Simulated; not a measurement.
# H_i (bond centre, by N) in GaN (F-43m), charge −1

How does the lattice of GaN (F-43m) respond to H_i (bond centre, by N) at charge −1, and which states lie at the filling edge? The model is a cell of 54 host atoms with 1 H put in.

Calculated with an electronic-structure code; plane-wave PAW DFT, r2SCAN and HSE06; relaxation and single points of a defect supercell at fixed charge in a uniform background.

## (1) The starting structure

The cell holds 55 atoms: 27 Ga, 27 N and 1 H. Its edges and angles: a = 9.542 Å, b = 9.542 Å, c = 9.542 Å, α = 60.0°, β = 60.0°, γ = 60.0°. It derives from GaN (space group F-43m). Nearest the centre at fractional (0.375, 0.542, 0.375): H55 at 0.00 Å, N28 at 0.97 Å, Ga33 at 0.97 Å, N32 at 2.45 Å, N16 at 2.45 Å, Ga45 at 2.45 Å, Ga29 at 2.45 Å, N34 at 2.45 Å. The cell carries charge −1.

Structure file:

```xyz
55
Lattice="0.0000 6.7473 6.7473 6.7473 0.0000 6.7473 6.7473 6.7473 0.0000" Properties=species:S:1:pos:R:3 pbc="T T T"
Ga    0.0000    0.0000    0.0000
N     1.1245    1.1245    1.1245
Ga    2.2491    2.2491    0.0000
N     3.3736    3.3736    1.1245
Ga    4.4982    4.4982    0.0000
N     5.6227    5.6227    1.1245
Ga    2.2491    0.0000    2.2491
N     3.3736    1.1245    3.3736
Ga    4.4981    2.2491    2.2491
N     5.6228    3.3736    3.3736
Ga    6.7473    4.4982    2.2491
N     7.8719    5.6227    3.3736
Ga    4.4982    0.0000    4.4982
N     5.6227    1.1245    5.6227
Ga    6.7473    2.2491    4.4982
N     7.8719    3.3736    5.6227
Ga    8.9964    4.4982    4.4982
N    10.1209    5.6227    5.6227
Ga    0.0000    2.2491    2.2491
N     1.1245    3.3736    3.3736
Ga    2.2491    4.4981    2.2491
N     3.3736    5.6228    3.3736
Ga    4.4982    6.7473    2.2491
N     5.6227    7.8719    3.3736
Ga    2.2491    2.2491    4.4981
N     3.3736    3.3736    5.6228
Ga    4.4981    4.4981    4.4981
N     5.6228    5.6228    5.6228
Ga    6.7473    6.7473    4.4981
N     7.8719    7.8719    5.6228
Ga    4.4982    2.2491    6.7473
N     5.6227    3.3736    7.8719
Ga    6.7473    4.4981    6.7473
N     7.8719    5.6228    7.8719
Ga    8.9964    6.7473    6.7473
N    10.1209    7.8719    7.8719
Ga    0.0000    4.4982    4.4982
N     1.1245    5.6227    5.6227
Ga    2.2491    6.7473    4.4982
N     3.3736    7.8719    5.6227
Ga    4.4982    8.9964    4.4982
N     5.6227   10.1209    5.6227
Ga    2.2491    4.4982    6.7473
N     3.3736    5.6227    7.8719
Ga    4.4981    6.7473    6.7473
N     5.6228    7.8719    7.8719
Ga    6.7473    8.9964    6.7473
N     7.8719   10.1209    7.8719
Ga    4.4982    4.4982    8.9964
N     5.6227    5.6227   10.1209
Ga    6.7473    6.7473    8.9964
N     7.8719    7.8719   10.1209
Ga    8.9964    8.9964    8.9964
N    10.1209   10.1209   10.1209
H     6.1850    5.0605    6.1850
```

Screening for the image-charge correction: ε∞ = 6.00, ε0 = 10.56, computed on the host (DFPT, PBEsol).

The cell's shortest repeat is 9.5 Å.

## (2) Relaxing the atoms, r2SCAN

Random displacements of about 0.05 Å break the site symmetry at the start, so that the relaxation can reach a distorted minimum if there is one. Forces are taken on a 2×2×2 shifted mesh. The cell holds 1 electron more than the neutral one, with a uniform background that keeps it neutral on the whole.

qm1.relax/input.yaml

```yaml
crystal:
  lattice:
    - [0.0, 2.24909695, 2.24909695]
    - [2.24909695, 0.0, 2.24909695]
    - [2.24909695, 2.24909695, 0.0]
  atoms:
    - { symbol: Ga, position: [0.0, 0.0, 0.0] }
    - { symbol: "N", position: [0.25, 0.25, 0.25] }
  supercell: [3, 3, 3]
  defects: [{ interstitial: { symbol: H, position: [0.375, 0.541667, 0.375] } }]
total_charge: -1
basis:
  ecutwfc: 500
  xc_grid: 2
hamiltonian:
  xc: r2scan
  pseudopotentials: { kind: paw, paw: { folder: soft_1 } }
kpoints:
  mp_grid: { grid: [2, 2, 2], shift: [0.5, 0.5, 0.5] }
scf:
  occupations: { method: fixed }
  max_iter: 60
output:
  forces: true
  charged_corrections:
    epsilon: 6.0
    static_epsilon: 10.56
    defect_position: [0.375, 0.541667, 0.375]
relax:
  f_tol: 0.02
  max_steps: 60
  random_displacement: { amplitude: 0.05, seed: 4795 }
checkpoint:
  write: "../qm1.relax.run"
  compress: false
  write_wavefunctions: true
  write_every: 100000
```

On the command line:

```bash
> dft run input.yaml --threads 32 --pin off --max-ram 84787MiB --backend cuda --events-out ev --progress --plain --runs-dir out --max-vram 78GiB
```

Numbers of over 12 decimals in the logs are rounded to 6 here.

What it wrote:

```text
[... repeated set-up lines and file paths are left out, and long positions are rounded to six places ...]
Engine: dft, aarch64-unknown-linux-gnu
Pseudopotentials: kind: paw
Pseudopotential: Ga, paw, valence charge 13, recommended cutoff 500 eV (meta_gga), soft_1/Ga.paw
Pseudopotential: N, paw, valence charge 5, recommended cutoff 500 eV (meta_gga), soft_1/N.paw
Pseudopotential: H, paw, valence charge 1, recommended cutoff 500 eV (meta_gga), soft_1/H.paw
Functional definition: r2SCAN
  parameter k0 = 0.174
  parameter k1 = 0.065
  parameter a1 = 4.9479
  exchange = r2scan_x(k0 = k0, k1 = k1, a1 = a1)
  correlation = r2scan_c
[...]
Crystal: 55 atoms, lattice volume = 614.353 Å³
Basis set: ecut = 500 eV, 15593 PW (Γ), exchange–correlation on 144×144×144 points (8 copies of the dense FFT grid, shifted against one another)
Bands: 299, of which v1, the nominal top of the filled ones, is band 244 counted from 1 (243 counted from 0)
Symmetry: 1 space group operations
k-points: 4 of 8 (time reversal used)
Non-local potential: Ga, projectors of the file, l = 0: 2, l = 1: 2, l = 2: 3, l = 3: 1
Non-local potential: N, projectors of the file, l = 0: 2, l = 1: 2, l = 2: 1
Non-local potential: H, projectors of the file, l = 0: 2, l = 1: 1
PAW form: soft (Blöchl's): semilocal exchange-correlation on the pseudo side does not see the compensation charge
PAW frozen core: Ga, regenerated for the run's functional (the file was generated under x = pbe(κ = 0.804, μ = 0.219515), c = pbe(β = 0.066725))
PAW frozen core: N, regenerated for the run's functional (the file was generated under x = pbe(κ = 0.804, μ = 0.219515), c = pbe(β = 0.066725))
PAW one-centre angular grid: Ga, 590 points (default); XC on 160 Gauss nodes
PAW one-centre angular grid: N, 302 points (default); XC on 160 Gauss nodes
PAW one-centre angular grid: H, 302 points (default); XC on 160 Gauss nodes
Initial density: superposition of atomic densities (chi_scale 0.1, normalization cell, long waves kept (reshape's long-wave potential 0.03 eV rms))
Initial wavefunctions: pseudopotential atomic-orbital guess
[...]
Functional: x = r2scan, c = r2scan; τ floored in thin density (d = 2e-4 eV/Å³)
SCF iter   1: F=—  HF=-112762.255841 eV  |Δ(HF+E_count)|=         —  Δρ=1.11e-1  dr2=6.52e1  dr2_τ=8.14e0  Hψ=4106
preconditioner: auto → Resta (q_TF=auto, 2.626 Å⁻¹)  ε∞=4.5  [insulator: Δε(μ)=0.560 eV  Ē_g=17.792 eV  n_scr=168 (ndim 8)  ℏωp=33.1 eV  f_vac=0.000  ε∞_Penn≈4.5]
SCF iter   2: F=—  HF=-112749.458710 eV  |Δ(HF+E_count)|=    1.28e1  Δρ=4.97e-2  dr2=8.60e0  dr2_τ=1.01e0  Hψ=2315
[...]
SCF iter   8: F=-112750.672766 eV  HF=-112750.672757 eV  |Δ(HF+E_count)|=   2.94e-5  Δρ=4.79e-5  dr2=8.33e-6  dr2_τ=3.86e-7  Hψ=4896
SCF 1 converged in 8 iterations: F = -112750.672766 eV  dr2 = 8.33e-6
  greatest PAW one-centre occupation: 0.995 electrons in one spin orbital (limit 2), on the Ga atom at site 32 (counted from 0), in its partial waves of l = 2
relax step   1: F+E_penalty+E_count = -112750.67276578 eV  Δ(F+E_penalty+E_count) = +0.000e0 eV  max|allowed force component| = 2.792e1 eV/Å  Δτ_max = 0.0000 Å  (8 SCF iters, dr2 threshold 1.00e-5 eV, accepted)
[... the SCF cycles and remarks between the steps are left out from here to the last step ...]
relax step   2: F+E_penalty+E_count = -112757.99756336 eV  Δ(F+E_penalty+E_count) = -7.325e0 eV  max|allowed force component| = 1.030e1 eV/Å  Δτ_max = 0.1276 Å  (6 SCF iters, dr2 threshold 1.00e-4 eV, accepted)
relax step   3: F+E_penalty+E_count = -112760.88167132 eV  Δ(F+E_penalty+E_count) = -2.884e0 eV  max|allowed force component| = 3.895e0 eV/Å  Δτ_max = 0.1712 Å  (7 SCF iters, dr2 threshold 1.00e-4 eV, accepted)
relax step   4: F+E_penalty+E_count = -112761.92747771 eV  Δ(F+E_penalty+E_count) = -1.046e0 eV  max|allowed force component| = 8.801e-1 eV/Å  Δτ_max = 0.1992 Å  (6 SCF iters, dr2 threshold 1.00e-4 eV, accepted)
relax step   5: F+E_penalty+E_count = -112762.02840821 eV  Δ(F+E_penalty+E_count) = -1.009e-1 eV  max|allowed force component| = 5.227e-1 eV/Å  Δτ_max = 0.1275 Å  (6 SCF iters, dr2 threshold 4.84e-5 eV, accepted)
relax step   6: F+E_penalty+E_count = -112762.05425613 eV  Δ(F+E_penalty+E_count) = -2.585e-2 eV  max|allowed force component| = 1.815e-1 eV/Å  Δτ_max = 0.1108 Å  (6 SCF iters, dr2 threshold 1.71e-5 eV, accepted)
relax step   7: F+E_penalty+E_count = -112762.06430181 eV  Δ(F+E_penalty+E_count) = -1.005e-2 eV  max|allowed force component| = 6.668e-2 eV/Å  Δτ_max = 0.0272 Å  (6 SCF iters, dr2 threshold 3.97e-6 eV, accepted)
relax step   8: F+E_penalty+E_count = -112762.06475405 eV  Δ(F+E_penalty+E_count) = -4.522e-4 eV  max|allowed force component| = 1.743e-2 eV/Å  Δτ_max = 0.0052 Å  (5 SCF iters, dr2 threshold 5.36e-7 eV, accepted)
[...]
iter 1 solved again at ethr=9.55e-11 eV; its pass at ethr=3.10e-3 eV (dr2=4.66e-7 eV) is discarded
[...]
SCF iter   3: F=-112762.064754 eV  HF=-112762.064754 eV  |Δ(HF+E_count)|=   2.95e-8  Δρ=2.40e-6  dr2=3.69e-8  dr2_τ=1.52e-9  Hψ=3553
SCF 9 converged in 3 iterations: F = -112762.064754 eV  dr2 = 3.69e-8
relax step   9: F+E_penalty+E_count = -112762.06475419 eV  Δ(F+E_penalty+E_count) = -1.404e-7 eV  max|allowed force component| = 1.726e-2 eV/Å  Δτ_max = 0.0000 Å  (3 SCF iters, accepted)
[...]
NSCF: frozen V_eff on 4 k-points
the band table was solved once a step of the walk had ended and its energy, with any forces and stress, was formed, with the checks that follow a solve (5203 applications of the Hamiltonian). They found nothing against the state; [...]
[...]
iter 1 solved again at ethr=7.74e-12 eV; its pass at ethr=3.10e-3 eV (dr2=3.78e-8 eV) is discarded
SCF iter   1: F=—  HF=-112762.064754 eV  |Δ(HF+E_count)|=         —  Δρ=2.40e-6  dr2=3.69e-8  dr2_τ=1.52e-9  Hψ=4296
[...]
SCF iter   2: F=-112762.064754 eV  HF=-112762.064754 eV  |Δ(HF+E_count)|=   6.90e-9  Δρ=1.48e-6  dr2=1.63e-8  dr2_τ=3.05e-10  Hψ=3183
SCF 10 converged in 2 iterations: F = -112762.064754 eV  dr2 = 1.63e-8
[...]
NSCF: frozen V_eff on 4 k-points
the band table was solved once a step of the walk had ended and its energy, with any forces and stress, was formed, with the checks that follow a solve (3855 applications of the Hamiltonian). They found nothing against the state; [...]
SCF converged after 2 iterations
Free energy (F): -112762.064754 eV
Harris-Foulkes:  -112762.064754 eV  (|F-HF|=4.55e-9)
Internal energy: -112762.064754 eV  (E = F + TS)
E sigma→0 (E₀):  -112762.064754 eV
Fermi energy:    12.796193 eV
--- Per-component energies (eV) ---
  E_band       = -389.603119
  E_kinetic    = 6540.579637
  E_local      = -38226.436948  (includes V_loc(G=0)·N_el)
  E_nonlocal   = -1432.446338
  E_hartree    = 24265.981369
  E_xc         = -3154.576029
  E_vxc        = -3819.069977  (∫ρ·V_xc dr)
  E_paw        = -57811.453545  (= ΣΔE_a)
  E_vpaw       = -12192.972711  (= ΣTr[D̂ρ^β])
  E_aug_tail   = 0.000433  (compensation charges beyond the density's cutoff)
  E_vtau       = 208.779365  (kinetic-family band-sum trace: ∫τ·v_τ [+ j·A + Jᵃ·Aᵃ] dr)
  E_ewald      = -42925.282320
  E_core_change = -18.431014  (= ΣΔE_core)
  E_smearing   = -0.000000  (= −TS)
  E_closure    = 0.000000  (closes the sum)
  E_deformation_potential = -18.137281  (in the stress; not in F)
  Σ components = -112762.064754   (vs F -112762.064754, Δ=0.00e0)
--- Forces (eV/Å), atoms counted from 1 ---
  atom   1  Ga     0.00203248    -0.00056328    -0.00083207
  atom   2  N      0.00226958    -0.00154612     0.00231132
  [... 4 atoms left out ...]
  [... 49 more lines of this table ...]
  max |Σ_I F_I| component: 2.78e-3 eV/Å
--- Charged-cell corrections in eV (Makov–Payne, q = -1.000 e, ε = 10.560) ---
  F (periodic)     = -112762.064754  (uncorrected; the corrections below are reported, never added to it)
  E_corr1          = +0.231646  (monopole, q²α_M/2εL)
  F Makov-Payne    = -112761.833108  (F + E_corr1; no measured alignment; for a localised charge, not one spread in a band: unchecked)
  no potential alignment in this run, which stands beside a crystal: run the host's input off dft write-host-input, and read the two finished runs by dft place-levels (neither reads a slab, a wire or a sheet, whose cell leaves a vacuum)
--- Band table (eV) ---
  k-point 0: bands = ["-7.4467", "-7.0853", "-6.7683", "-6.6049", "-6.6019", "-6.5518", "-6.4933", "-6.4863", "-6.4633", "-6.4629", [... rest cut ...]
  k-point 1: bands = ["-7.3662", "-7.0360", "-6.8815", "-6.7386", "-6.6686", "-6.6079", "-6.4988", "-6.4345", "-6.4156", "-6.3864", [... rest cut ...]
--- Relaxed structure (9 steps of the walk, 9 accepted, 0 SCFs on fresh bases) ---
  F+E_penalty+E_count = -112762.06475419 eV   max|allowed force component| = 1.726e-2 eV/Å
  atoms:
    - { symbol: Ga, position: [-0.000392, 0.003012, -0.000766] }
    - { symbol: N, position: [0.081269, 0.089994, 0.080893] }
    [... 4 atoms left out ...]
  [... 49 more lines of this table ...]
```

Wall time 12 s (1 × NVIDIA GB200 with 32 threads of Arm Neoverse V2, shared host); peak memory 2.3 GiB; 42 s of CPU time.

Step by step:

```tsv
step	energy less that of the first step (eV)	largest force component (eV/Å)
1	0.0000	27.9219
2	-7.3248	10.3041
3	-10.2089	3.8951
4	-11.2547	0.8801
5	-11.3556	0.5227
6	-11.3815	0.1815
7	-11.3915	0.0667
8	-11.3920	0.0174
9	-11.3920	0.0173
```

The atoms that moved most (Å, from the sites as typed, ahead of the random displacement, the mean shift of all atoms taken out):

```tsv
atom	dx	dy	dz	length
N28	-0.344	0.338	-0.343	0.592
H55	-0.300	0.298	-0.300	0.519
Ga33	0.129	-0.124	0.129	0.220
N34	0.085	-0.019	0.084	0.121
N16	0.082	-0.082	0.021	0.118
N32	0.021	-0.082	0.082	0.118
Ga27	-0.068	-0.009	-0.068	0.096
Ga45	-0.065	0.065	0.007	0.092
```

The largest force component ends at 0.0173 eV/Å, within the tolerance of 0.02 eV/Å. The energy fell by 11.39 eV, counted from the randomly displaced start.

Neighbours of H55 at the end:

```tsv
atom	distance (Å)
N28	1.047
Ga33	1.713
Ga29	2.230
Ga45	2.231
Ga27	2.233
N16	2.935
N32	2.935
N34	2.940
```

## (3) Levels and charges at this geometry

This run also reports how far each state near the gap is spread.

qm1.semi/input.yaml

```yaml
crystal:
  checkpoint: "../qm1.relax.run"
  host: checkpoint
total_charge: -1
basis:
  ecutwfc: 500
  xc_grid: 2
hamiltonian:
  xc: r2scan
  pseudopotentials: { kind: paw, paw: { folder: soft_1 } }
kpoints:
  mp_grid: { grid: [2, 2, 2], shift: [0.5, 0.5, 0.5] }
scf:
  occupations: { method: fixed }
  max_iter: 60
output:
  forces: true
  charged_corrections:
    epsilon: 6.0
    static_epsilon: 10.56
    defect_position: [0.375, 0.541667, 0.375]
  eigenvalues: true
  eigenstates: { localisation: true }
checkpoint:
  read: "../qm1.relax.run"
  write: "../qm1.semi.run"
  compress: false
  write_wavefunctions: false
  write_every: 100000
```

What it wrote:

```text
[...]
crystal.checkpoint: the structure is that of <dir>, a `relax` run, at its step 9: its result, under r2scan at a charge of -1 e; 55 atoms read, 0 with a starting moment; crystal.structure_sha256 for this input is
[...]
device memory: the entry about to start is reckoned to put 10.9 GiB on a device that reports 181.8 GiB free (of which the cap on the GPU budget leaves the run 78.0 GiB)
GPU FFT provider: cuFFT
GPU libraries: cuBLAS 13.8.1, cuFFT 12.4.0, cuSOLVER 12.3.2
GPU matrix products: emulated (plane waves: as basis.precision tells), large ones in fixed point in workspaces of 1.00 GiB
Crystal: 55 atoms, lattice volume = 614.353 Å³
Basis set: ecut = 500 eV, 15593 PW (Γ), exchange–correlation on 144×144×144 points (8 copies of the dense FFT grid, shifted against one another)
Bands: 299, of which v1, the nominal top of the filled ones, is band 244 counted from 1 (243 counted from 0)
Symmetry: 1 space group operations
[...]
k-points: 4 of 8 (time reversal used)
[...]
GPU buffer pool allocated for 373248 grid points (all kernels)
GPU transforms: local potential and band sums: pruned to the plane-wave sphere, on 72×72×72
[...]
SCF iter   1: F=—  HF=-112762.064754 eV  |Δ(HF+E_count)|=         —  Δρ=1.48e-6  dr2=1.63e-8  dr2_τ=3.05e-10  Hψ=2943
[...]
SCF iter   2: F=-112762.064754 eV  HF=-112762.064754 eV  |Δ(HF+E_count)|=   3.84e-9  Δρ=1.01e-6  dr2=7.61e-9  dr2_τ=1.23e-10  Hψ=2521
SCF 1 converged in 2 iterations: F = -112762.064754 eV  dr2 = 7.61e-9
[...]
SCF converged after 2 iterations
Free energy (F): -112762.064754 eV
[...]
Internal energy: -112762.064754 eV  (E = F + TS)
E sigma→0 (E₀):  -112762.064754 eV
Fermi energy:    12.796192 eV
[...]
--- Forces (eV/Å), atoms counted from 1 ---
  atom   1  Ga     0.00203306    -0.00056350    -0.00083060
  atom   2  N      0.00226884    -0.00154576     0.00231061
  [... 4 atoms left out ...]
  [... 49 more lines of this table ...]
  max |Σ_I F_I| component: 2.80e-3 eV/Å
--- Charged-cell corrections in eV (Makov–Payne, q = -1.000 e, ε = 6.000 of the electrons, 10.560 with the ions) ---
[...]
E_corr1          = +0.407697  (monopole, q²α_M/2εL)
  F Makov-Payne    = n/a  (the rows are of the electrons' constant alone; dft place-levels tells what screens the charge)
[...]
--- Band table (eV) ---
[...]
```

It took 2.7 s on 1 × NVIDIA GB200 with 32 threads; peak memory 1.7 GiB; 15 s of CPU time.

(Continued in part 2 of 2.)

[Logs are printed without paths, hosts, clocks, repeated set-up lines and the standing remarks that a program may print on its own settings, such as how far it seeks lower states.]

[Hosts, paths, dates, database ids (printed as entryN), source tags and the programs' standing remarks are cut or masked in the printed files.]

[A defect's name tells the site on which it was built; relaxed atoms can leave that site.]

[For some hosts the program warned that the k-mesh of the response run may be too coarse for force constants and the static dielectric constant; such warnings are not shown here.]
